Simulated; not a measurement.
## CoO: parallel and opposed starts

Aim: find out whether CoO carries moments, and which collinear order costs least.

Main program and level: unnamed code; PBEsol with U = 3.5 eV on Co d; plane-wave spin-polarised DFT, collinear, default PAW files, self-consistent single point.

## Step 1: Starting point

The structure is cubic, space group Fm-3m (No. 225). The conventional cell has a = 4.263 Å, b = 4.263 Å, c = 4.263 Å, α = 90.00°, β = 90.00°, γ = 90.00°. Nearest to Co lie 6 O at 2.13 Å. O has 6 Co at 2.13 Å nearest. Farther neighbours and most contacts between anions are not listed.

Coordinates:

```cif
data_structure
_symmetry_space_group_name_H-M 'P 1'
_symmetry_Int_Tables_number 1
_cell_length_a 3.0144
_cell_length_b 3.0144
_cell_length_c 3.0144
_cell_angle_alpha 60.000
_cell_angle_beta 60.000
_cell_angle_gamma 60.000
_cell_volume 19.37
loop_
_atom_site_label
_atom_site_type_symbol
_atom_site_fract_x
_atom_site_fract_y
_atom_site_fract_z
_atom_site_occupancy
Co1 Co 0.00000 0.00000 0.00000 1
O2 O 0.50000 0.50000 0.50000 1
```

## Step 2: Start 1: ferro +

A self-consistent run from these starting moments shows which magnetic state they lead to.

All moments start parallel, the simplest order.

Contents of input.yaml:

```yaml
crystal:
  lattice:
    - [0.0, 2.1315, 2.1315]
    - [2.1315, 0.0, 2.1315]
    - [2.1315, 2.1315, 0.0]
  atoms:
    - { symbol: Co, position: [0.0, 0.0, 0.0], spin: 3.0 }
    - { symbol: O, position: [0.5, 0.5, 0.5] }
magnetization:
  spin_polarized: true
kpoints:
  mp_grid: { grid: [10, 10, 10] }
hamiltonian:
  xc: pbesol
  hubbard:
    sites: [{ species: Co, l: d, u_eff: 3.5 }]
    projectors: ortho-atomic
scf:
  occupations: { method: fermi_dirac, width: 0.05 }
checkpoint:
  write: ground.run
  compress: false
  write_wavefunctions: false
  write_every: 100000
```

Command:

```sh
dft run input.yaml --threads 4 --pin off --max-ram 8192MiB --backend cpu --events-out ev --progress --plain --runs-dir out
```

Numbers of over 12 decimals in the logs are rounded to 6 here.

The program printed:

```text
Engine: dft, aarch64-unknown-linux-gnu
Pseudopotentials: kind: paw
Pseudopotential: Co, paw, valence charge 17, recommended cutoff 420 eV (normal), Co.paw
Pseudopotential: O, paw, valence charge 6, recommended cutoff 420 eV (normal), O.paw
Functional definition: PBEsol
  exchange = pbesol_x
  correlation = pbesol_c
Crystal: 2 atoms, lattice volume = 19.368 Å³
Basis set: ecut = 420 eV, 339 PW (Γ)
Bands: 17, of which v1, the nominal top of the filled ones, is band 12 counted from 1 (11 counted from 0)
Symmetry: 48 space group operations
Space group: Fm-3m (ITA 225), of the structure as read, at distance tolerance 2.7e-5 Å
Magnetic group: BNS 225.116 (UNI 1618), of the structure as read, at distance tolerance 2.7e-5 Å
k-points: 47 of 1000
Non-local potential: Co, projectors of the file, l = 0: 3, l = 1: 2, l = 2: 3, l = 3: 1
Non-local potential: O, projectors of the file, l = 0: 2, l = 1: 2, l = 2: 1
PAW form: soft (Blöchl's): semilocal exchange-correlation on the pseudo side does not see the compensation charge
PAW frozen core: Co, regenerated for the run's functional, and the local potential with it (the file was generated under x = pbe(κ = 0.804, μ = 0.219515), c = pbe(β = 0.066725))
PAW frozen core: O, regenerated for the run's functional, and the local potential with it (the file was generated under x = pbe(κ = 0.804, μ = 0.219515), c = pbe(β = 0.066725))
PAW one-centre angular grid: Co, 590 points (default); XC on 64 Gauss nodes
PAW one-centre angular grid: O, 110 points (default); XC on 64 Gauss nodes
Initial density: superposition of atomic densities (chi_scale 0.1, normalization cell, long waves kept (reshape's long-wave potential 0.00 eV rms))
Starting moments: Σ|m| = 3 μB on 1 of 2 sites
Initial wavefunctions: pseudopotential atomic-orbital guess
Functional: x = pbesol(κ = 0.804, μ = 0.123457), c = pbesol(β = 0.046)
SCF iter   1: F=—  HF=-5651.974104 eV  |F-HF|=—  |Δ(HF+E_count)|=         —  Δρ=3.42e-1 (↑1.02e-1 ↓3.42e-1)  dr2=2.79e1  dr2_m=3.55e0  M=1.646 μB ∫|m|=1.646 μB  β_m=0.30  ethr=3.10e-3  ⟨swp⟩=5.6  Hψ=6963  notcnv=0
preconditioner: auto → none  [metal: Δε(μ)=0.004 eV  Ē_g=14.548 eV  σ=0.050 eV  W_gap=0.02  n_scr=8 (ndim 8)  ℏωp=32.7 eV  f_vac=0.000  D(μ)=3.92/eV (n_scr^D=64)  sad-step TF]
SCF iter   2: F=—  HF=-5650.200960 eV  |F-HF|=—  |Δ(HF+E_count)|=    1.77e0  Δρ=1.09e-1 (↑5.64e-2 ↓1.09e-1)  dr2=1.40e0  dr2_m=5.91e-1  M=3.000 μB ∫|m|=3.001 μB  β_m=1.00  ethr=3.10e-3  ⟨swp⟩=3.0  Hψ=4330  notcnv=0  defer=35
SCF iter   3: F=—  HF=-5650.088846 eV  |F-HF|=—  |Δ(HF+E_count)|=   1.12e-1  Δρ=3.60e-2 (↑3.60e-2 ↓3.34e-2)  dr2=3.29e-1  dr2_m=5.83e-3  M=3.000 μB ∫|m|=3.008 μB  β_m=1.00  ethr=3.10e-3  ⟨swp⟩=2.4  Hψ=3436  notcnv=0  defer=31
SCF iter   4: F=—  HF=-5650.326724 eV  |F-HF|=—  |Δ(HF+E_count)|=   2.38e-1  Δρ=1.44e-2 (↑9.02e-3 ↓1.44e-2)  dr2=3.51e-2  dr2_m=6.55e-3  M=2.972 μB ∫|m|=2.982 μB  β_m=0.30  ethr=1.43e-3  ⟨swp⟩=2.1  Hψ=3292  notcnv=0  defer=42
Mixer restart at iter 4: flushing history
spin-set hold released at iteration 4 (site moments contracting): the magnetisation degrees of freedom join the quasi-Newton model from the next iteration; the mixer history was flushed
SCF iter   5: F=—  HF=-5650.453785 eV  |F-HF|=—  |Δ(HF+E_count)|=   1.27e-1  Δρ=1.11e-2 (↑8.49e-3 ↓1.11e-2)  dr2=3.85e-2  dr2_m=8.99e-4  M=2.998 μB ∫|m|=3.011 μB  β_m=0.51  ethr=1.53e-4  ⟨swp⟩=2.7  Hψ=3205  notcnv=0  defer=50
SCF iter   6: F=—  HF=-5650.564227 eV  |F-HF|=—  |Δ(HF+E_count)|=   1.10e-1  Δρ=1.53e-2 (↑7.39e-3 ↓1.53e-2)  dr2=5.03e-2  dr2_m=8.95e-3  M=2.920 μB ∫|m|=2.934 μB  β_m=0.55  ethr=1.53e-4  ⟨swp⟩=2.2  Hψ=3103  notcnv=0  defer=53
SCF iter   7: F=—  HF=-5650.602725 eV  |F-HF|=—  |Δ(HF+E_count)|=   3.85e-2  Δρ=2.07e-3 (↑1.49e-3 ↓2.07e-3)  dr2=2.39e-4  dr2_m=4.56e-4  M=2.933 μB ∫|m|=2.950 μB  β_m=0.69  ethr=1.53e-4  ⟨swp⟩=2.1  Hψ=2890  notcnv=0  defer=60
SCF iter   8: F=—  HF=-5650.603152 eV  |F-HF|=—  |Δ(HF+E_count)|=   4.27e-4  Δρ=1.31e-3 (↑1.16e-3 ↓1.31e-3)  dr2=4.46e-5  dr2_m=2.50e-4  M=2.925 μB ∫|m|=2.941 μB  β_m=0.57  ethr=1.04e-6  ⟨swp⟩=2.3  Hψ=2447  notcnv=0  defer=60
SCF iter   9: F=—  HF=-5650.603240 eV  |F-HF|=—  |Δ(HF+E_count)|=   8.82e-5  Δρ=1.37e-3 (↑1.08e-3 ↓1.37e-3)  dr2=1.04e-4  dr2_m=2.35e-4  M=2.919 μB ∫|m|=2.936 μB  β_m=0.60  ethr=1.94e-7  ⟨swp⟩=1.5  Hψ=1770  notcnv=0  defer=60
[...]
SCF 1 converged in 13 iterations: F = -5650.603358 eV  dr2 = 3.79e-8
  greatest PAW one-centre occupation: 1.004 electrons in one spin orbital (limit 2), on the Co atom at site 0 (counted from 0), in its partial waves of l = 1
Symmetry: 12 space group operations
k-points: 116 of 1000
Initial density: read from a saved state, or passed on in memory by an earlier SCF of this step, an earlier step, the calling program or the single point that the run made first
Starting moments: Σ|m| = 3 μB on 1 of 2 sites; this step starts from the density that it was given
[...]
preconditioner: auto → none  [insulator: Δε(μ)=1.138 eV  Ē_g=14.645 eV  σ=0.050 eV  W_gap=1.00  n_scr=8 (ndim 8)  ℏωp=32.7 eV  f_vac=0.000  D(μ)=0.00/eV (n_scr^D=0)  ε∞_Penn≈6.0]
[...]
SCF iter   4: F=—  HF=-5651.360433 eV  |F-HF|=—  |Δ(HF+E_count)|=   9.75e-5  Δρ=3.91e-5 (↑3.91e-5 ↓3.82e-5)  dr2=4.98e-7  dr2_m=9.46e-8  M=3.000 μB ∫|m|=3.007 μB  ethr=7.93e-7  ⟨swp⟩=1.0  Hψ=8816  notcnv=0
SCF iter   5: F=-5651.360433 eV  HF=-5651.360433 eV  |F-HF|=1.93e-8  |Δ(HF+E_count)|=   2.47e-7  Δρ=1.01e-5 (↑1.01e-5 ↓3.55e-6)  dr2=1.82e-8  dr2_m=2.15e-9  M=3.000 μB ∫|m|=3.007 μB  ethr=4.35e-10  ⟨swp⟩=1.5  Hψ=11232  notcnv=0
SCF iter   6: F=-5651.360433 eV  HF=-5651.360433 eV  |F-HF|=1.93e-8  |Δ(HF+E_count)|=  3.55e-11  Δρ=1.01e-5 (↑1.01e-5 ↓3.58e-6)  dr2=1.81e-8  dr2_m=2.12e-9  M=3.000 μB ∫|m|=3.007 μB  ethr=7.90e-11  ⟨swp⟩=1.0  Hψ=12283  notcnv=0
SCF 2 converged in 6 iterations: F = -5651.360433 eV  dr2 = 1.81e-8
iter 1 solved again at ethr=9.07e-9 eV; its pass at ethr=3.10e-3 eV (dr2=2.09e-6 eV) is discarded
SCF iter   1: F=—  HF=-5651.360433 eV  |F-HF|=—  |Δ(HF+E_count)|=         —  Δρ=9.98e-6 (↑9.98e-6 ↓3.76e-6)  dr2=1.83e-8  dr2_m=2.02e-9  M=3.000 μB ∫|m|=3.007 μB  β_m=0.30  ethr=9.07e-9  ⟨swp⟩=3.1  Hψ=29167  notcnv=0
preconditioner: auto → none  [insulator: Δε(μ)=1.168 eV  Ē_g=14.674 eV  σ=0.050 eV  W_gap=1.00  n_scr=8 (ndim 8)  ℏωp=32.7 eV  f_vac=0.000  D(μ)=0.00/eV (n_scr^D=0)  ε∞_Penn≈6.0]
SCF iter   2: F=-5651.360433 eV  HF=-5651.360433 eV  |F-HF|=1.03e-9  |Δ(HF+E_count)|=   3.98e-9  Δρ=3.44e-6 (↑3.23e-6 ↓3.44e-6)  dr2=1.81e-9  dr2_m=1.40e-9  M=3.000 μB ∫|m|=3.007 μB  ethr=7.97e-11  ⟨swp⟩=4.4  Hψ=11481  notcnv=0
SCF 3 converged in 2 iterations: F = -5651.360433 eV  dr2 = 1.81e-9
Symmetry: 4 space group operations
k-points: 282 of 1000
Initial wavefunctions: those read from a saved state, or passed on in memory by an earlier step or the calling program
iter 1 solved again at ethr=7.78e-12 eV; its pass at ethr=4.35e-6 eV (dr2=1.79e-9 eV) is discarded
SCF iter   1: F=—  HF=-5651.360433 eV  |F-HF|=—  |Δ(HF+E_count)|=         —  Δρ=3.44e-6 (↑3.25e-6 ↓3.44e-6)  dr2=1.79e-9  dr2_m=1.41e-9  M=3.000 μB ∫|m|=3.007 μB  ethr=7.78e-12  ⟨swp⟩=1.0  Hψ=56723  notcnv=0
SCF iter   2: F=—  HF=-5651.360432 eV  |F-HF|=—  |Δ(HF+E_count)|=   6.91e-7  Δρ=6.01e-5 (↑4.33e-5 ↓6.01e-5)  dr2=8.07e-7  dr2_m=9.19e-8  M=3.000 μB ∫|m|=3.007 μB  ethr=4.35e-6  ⟨swp⟩=1.0  Hψ=41821  notcnv=0
SCF iter   3: F=-5651.360433 eV  HF=-5651.360433 eV  |F-HF|=3.06e-8  |Δ(HF+E_count)|=   6.99e-7  Δρ=9.28e-6 (↑7.29e-6 ↓9.28e-6)  dr2=3.12e-8  dr2_m=4.83e-10  M=3.000 μB ∫|m|=3.007 μB  ethr=4.35e-10  ⟨swp⟩=1.2  Hψ=21773  notcnv=0
an SCF along what the orbitals of the run's state read of its open shells (or to have them read: on a GPU, or by another smearing), with 44 of the crystal's symmetry operations given up (282 k-points in place of 47), reached no lower state that the run goes on to. This is no proof of a minimum
SCF converged after 2 iterations
Magnetization: 3.0000 μB (13.0000 up, 10.0000 down)
Absolute magnetization: 3.0056 μB (∫|ρ↑−ρ↓|, with the PAW one-centre terms)
Spin contamination: 0.0035 ħ² per cell (⟨S²⟩ above its minimum at these occupations)
Per-site moments (μB) at R_I (Å): [(2.596055, 0.87924375), (0.235648, 0.87924375)]
Free energy (F): -5651.360433 eV
Harris-Foulkes:  -5651.360433 eV  (|F-HF|=1.03e-9)
Internal energy: -5651.360433 eV  (E = F + TS)
E sigma→0 (E₀):  -5651.360433 eV
Entropy (-TS):   -0.000000 eV (-0.000 meV/atom)
Fermi energy:    13.933178 eV
--- Per-component energies (eV) ---
  E_band       = -320.064127
  E_kinetic    = 616.320071
  E_local      = -3433.661350  (includes V_loc(G=0)·N_el)
  E_nonlocal   = 516.284735
  E_hartree    = 1405.584978
  E_xc         = -226.249361
  E_vxc        = -292.240318  (∫ρ·V_xc dr)
  E_hubbard    = 0.587559  (on-site DFT+U / exact-exchange correction)
  E_vhub       = -11.616749  (the Hubbard potential's part of the band-sum identity)
  E_paw        = -1638.388214  (= ΣΔE_a)
  E_vpaw       = -526.323007  (= ΣTr[D̂ρ^β])
  E_aug_tail   = 0.002507  (compensation charges beyond the density's cutoff)
  E_ewald      = -2892.065066
  E_core_change = 0.223707  (= ΣΔE_core)
  E_smearing   = -0.000000  (= −TS)
  E_closure    = 0.000000  (closes the sum)
  Σ components = -5651.360433   (vs F -5651.360433, Δ=0.00e0)
--- Band table (eV; the first three rows and the last of 232) ---
  k-point 0 ↑: bands = [... 8 lower, 9.0615, 9.0615, 10.8537, 10.9126, 10.9126, 14.5631, 30.1061, 31.2288, ... 1 higher]
  k-point 1 ↑: bands = [... 8 lower, 8.8117, 9.0793, 10.4931, 11.2011, 11.2711, 15.3063, 28.3325, 30.8934, ... 1 higher]
  k-point 2 ↑: bands = [... 8 lower, 8.3338, 9.2345, 10.2425, 11.8891, 11.9770, 16.6879, 26.0118, 29.5976, ... 1 higher]
  k-point 115 ↓: bands = [... 8 lower, 11.6427, 11.6427, 15.6078, 17.3098, 17.3098, 18.9246, 23.8751, 27.3820, ... 1 higher]
Occupation matrices written to <dir>
```

It took 13 s on 4 threads of Arm Neoverse V2, shared host; peak memory 0.76 GiB.

Reading the cycles: dr2 is the Hartree energy of the density residual (eV), the measure of convergence; HF is the Harris–Foulkes estimate of the energy, which meets the free energy F at convergence.

Site moment by atom:

```
atom  site moment (μB)
 Co1              2.60
  O2              0.24
```

The run ends ferromagnetic, with moments up to 2.60 μB.

## Step 3: Run 2 (antiferro q=(0,1/2,1/2) +−)

Wavevectors q are in fractions of the reciprocal vectors of the first cell as typed.

Opposed moments come next; the k mesh has the same density, so that energies compare.

To compare like with like, the orbital state of the lowest run so far is carried over.

The cell is doubled to 4 atoms to hold this order.

Contents of input.yaml:

```yaml
crystal:
  lattice:
    - [0.0, 2.1315, 2.1315]
    - [4.263, 0.0, 4.263]
    - [4.263, 2.1315, 2.1315]
  atoms:
    - { symbol: Co, position: [0.0, 0.0, 0.0], spin: 3.0 }
    - { symbol: Co, position: [0.0, 0.5, 0.0], spin: -3.0 }
    - { symbol: O, position: [0.5, 0.0, 0.5] }
    - { symbol: O, position: [0.5, 0.5, 0.5] }
magnetization:
  spin_polarized: true
kpoints:
  mp_grid: { grid: [10, 5, 10] }
hamiltonian:
  xc: pbesol
  hubbard:
    occupation_matrices:
      a0_more:
        matrix:
          - [0.9967, 0.0, 0.0, 0.0, 0.0]
          - [0.0, 0.998, 0.0, 0.0, 0.0]
          - [0.0, 0.0, 0.998, 0.0, 0.0]
          - [0.0, 0.0, 0.0, 0.9967, 0.0]
          - [0.0, 0.0, 0.0, 0.0, 0.998]
      a0_less:
        matrix:
          - [0.1756, -0.065, -0.065, 0.0, -0.1299]
          - [-0.065, 0.6564, -0.3, -0.1125, 0.3]
          - [-0.065, -0.3, 0.6564, 0.1125, 0.3]
          - [0.0, -0.1125, 0.1125, 0.1756, 0.0]
          - [-0.1299, 0.3, 0.3, 0.0, 0.6564]
    sites:
      - { site: 0, l: d, u_eff: 3.5, starting_ns: [{ spin: up, occupation_matrix: a0_more }, { spin: down, occupation_matrix: a0_less }] }
      - { site: 1, l: d, u_eff: 3.5, starting_ns: [{ spin: up, occupation_matrix: a0_less }, { spin: down, occupation_matrix: a0_more }] }
    projectors: ortho-atomic
scf:
  occupations: { method: fermi_dirac, width: 0.05 }
  lower_state_search: "off"
checkpoint:
  write: ground.run
  compress: false
  write_wavefunctions: false
  write_every: 100000
```

The program printed:

```text
Warning: crystal.symmetry: narrowed to the stabiliser of the occupation matrices — unitary ops 16 → 2, anti-unitary 16 → 2; lowered by the specified shells (site 0, l: d), (site 1, l: d); largest admitted image defect 4.4e-16, smallest excluded 7.2e-5 — at a rounding scale rather than a splitting's, so precision (not physics) most likely lowered the group: (i) a fixed point transcribed at too few decimals — re-emit the block at full precision (to 7 decimals or more, rounded to nearest) from a symmetrised source (a converged report's `n_mat` / `n_mat_spinor`) (of a frozen-density pass: in the run whose state it reads); [rest of the remark cut]
basis.fft_grid_basis auto: the FFT boxes are laid along the combinations [[1, 0, 0], [0, 1, -1], [-1, 0, 1]] of the cell's own vectors, 3.014, 3.014 and 4.263 Å long. The dense box has 24×24×30 points. Along the cell's own vectors, as sized, it would have 24×45×36, 2.25 times as many. basis.fft_grid_basis: typed keeps the cell's own vectors: state it where this run's energies or levels are differenced outside the engine with another run's, or held beside a run that keeps those vectors.
[...]
Crystal: 4 atoms, lattice volume = 38.736 Å³
Basis set: ecut = 420 eV, 727 PW (Γ), FFT grids on a1, a2−a3, −a1+a3
Bands: 32, of which v1, the nominal top of the filled ones, is band 23 counted from 1 (22 counted from 0)
Symmetry: 2 space group operations
k-points: 252 of 500
[...]
Starting moments: Σ|m| = 6 μB on 2 of 4 sites
[...]
SCF iter   1: F=—  HF=-11304.586617 eV  |F-HF|=—  |Δ(HF+E_count)|=         —  Δρ=1.76e-1 (↑1.76e-1 ↓1.76e-1)  dr2=2.85e1  dr2_m=2.53e0  M=0.000 μB ∫|m|=4.034 μB  β_m=0.30  ethr=3.10e-3  ⟨swp⟩=5.6  Hψ=29388  notcnv=0  defer=67
[...]
spin=Collinear: Kerker preconditioning applied to the charge; magnetization (m = ρ↑ − ρ↓) channel mixes plain (no charge-response kernel on spin).
SCF iter   2: F=—  HF=-11302.054113 eV  |F-HF|=—  |Δ(HF+E_count)|=    2.53e0  Δρ=6.77e-2 (↑6.77e-2 ↓6.77e-2)  dr2=9.61e-1  dr2_m=8.39e-1  M=0.000 μB ∫|m|=5.672 μB  β_m=1.00  ethr=3.10e-3  ⟨swp⟩=3.0  Hψ=19015  notcnv=0  defer=508
[...]
SCF iter  14: F=-11302.682074 eV  HF=-11302.682074 eV  |F-HF|=1.01e-8  |Δ(HF+E_count)|=   1.79e-6  Δρ=6.25e-6 (↑6.25e-6 ↓6.25e-6)  dr2=1.06e-8  dr2_m=7.01e-9  M=0.000 μB ∫|m|=5.710 μB  ethr=2.83e-11  ⟨swp⟩=4.0  Hψ=23036  notcnv=0
SCF 1 converged in 14 iterations: F = -11302.682074 eV  dr2 = 1.06e-8
[...]
SCF converged after 14 iterations
Magnetization: 0.0000 μB (23.0000 up, 23.0000 down)
Absolute magnetization: 5.7118 μB (∫|ρ↑−ρ↓|, with the PAW one-centre terms)
[...]
Per-site moments (μB) at R_I (Å): [(2.588572, 0.87924375), (-2.588572, 0.87924375), (-0.079061, 0.87924375), (0.079061, 0.87924375)]
Free energy (F): -11302.682074 eV
[...]
Internal energy: -11302.682074 eV  (E = F + TS)
E sigma→0 (E₀):  -11302.682074 eV
Entropy (-TS):   -0.000000 eV (-0.000 meV/atom)
Fermi energy:    14.131596 eV
[...]
--- Specified on-site occupations, and those of the state reported ---
  electrons in the specified blocks: 14.6156 specified, 14.6089 found
  site 1 (l=d) ↑: largest change of an orbital's occupation 0.0065; electrons 2.3204 specified, 2.3201 found; spectral distance 0.0088
  site 0 (l=d) ↓: largest change of an orbital's occupation 0.0065; electrons 2.3204 specified, 2.3201 found; spectral distance 0.0088
[...]
Occupation matrices written to <dir>
```

Run time: 5.7 s. Hardware: 4 threads; peak memory 0.69 GiB; 22 s of CPU time.

Site moment by atom:

```
atom  site moment (μB)
 Co1              2.59
 Co2             -2.59
  O3             -0.08
  O4              0.08
```

The run ends antiferromagnetic, with moments up to 2.59 μB, 9.70 meV an atom above the first run in free energy.

## Step 4: Run 3 (antiferro q=(0,0,1/2) +−)

A self-consistent run from these starting moments shows which magnetic state they lead to.

The shells start from the occupation matrices of the lowest run so far, in the hope that the orders share one orbital state.

This order needs a doubled cell of 4 atoms.

This run holds the same structure in another cell (b 6.029 → 3.014 Å, c 5.221 → 6.029 Å, α 30.0 → 60.0°, β 54.7 → 60.0°).

Edit input.yaml of step 3 so:

```diff
@@ -3,9 +3,9 @@
     - [0.0, 2.1315, 2.1315]
-    - [4.263, 0.0, 4.263]
-    - [4.263, 2.1315, 2.1315]
+    - [2.1315, 0.0, 2.1315]
+    - [4.263, 4.263, 0.0]
   atoms:
     - { symbol: Co, position: [0.0, 0.0, 0.0], spin: 3.0 }
-    - { symbol: Co, position: [0.0, 0.5, 0.0], spin: -3.0 }
-    - { symbol: O, position: [0.5, 0.0, 0.5] }
-    - { symbol: O, position: [0.5, 0.5, 0.5] }
+    - { symbol: Co, position: [0.0, 0.0, 0.5], spin: -3.0 }
+    - { symbol: O, position: [0.5, 0.5, 0.25] }
+    - { symbol: O, position: [0.5, 0.5, 0.75] }
 magnetization:
@@ -13,3 +13,3 @@
 kpoints:
-  mp_grid: { grid: [10, 5, 10] }
+  mp_grid: { grid: [10, 10, 5] }
 hamiltonian:
```

The program printed:

```text
[...]
Crystal: 4 atoms, lattice volume = 38.736 Å³
Basis set: ecut = 420 eV, 707 PW (Γ)
Bands: 32, of which v1, the nominal top of the filled ones, is band 23 counted from 1 (22 counted from 0)
Symmetry: 4 space group operations
k-points: 141 of 500
[...]
Starting moments: Σ|m| = 6 μB on 2 of 4 sites
[...]
Free energy (F): -11302.902651 eV
[...]
Internal energy: -11302.902651 eV  (E = F + TS)
E sigma→0 (E₀):  -11302.902651 eV
Fermi energy:    13.766654 eV
[...]
--- Specified on-site occupations, and those of the state reported ---
  electrons in the specified blocks: 14.6156 specified, 14.6836 found
[...]
Occupation matrices written to <dir>
[key lines of the parts left out:]
SCF converged after 17 iterations
Magnetization: 0.0000 μB (23.0000 up, 23.0000 down)
```

Wall time 6.9 s (4 threads); peak memory 0.57 GiB.

Site moment by atom:

```
atom  site moment (μB)
 Co1              2.52
 Co2             -2.52
  O3              0.00
  O4              0.00
```

The run ends antiferromagnetic, with moments up to 2.52 μB, 45.4 meV an atom below the first run in free energy.

[end of part 1 of 2]

[Logs and program files are shortened in this print: banners, set-up blocks, solver, clock and traceback lines can be left out without a mark of their own.]

[Logs are printed without paths, hosts, clocks, repeated set-up lines and the standing remarks that a program may print on its own settings, such as how far it seeks lower states.]

[Hosts, paths, dates, database ids (printed as entryN), source tags and the programs' standing remarks are cut or masked in the printed files.]

[Where a cell is said to come from a database of computed structures, the database is the Materials Project.]
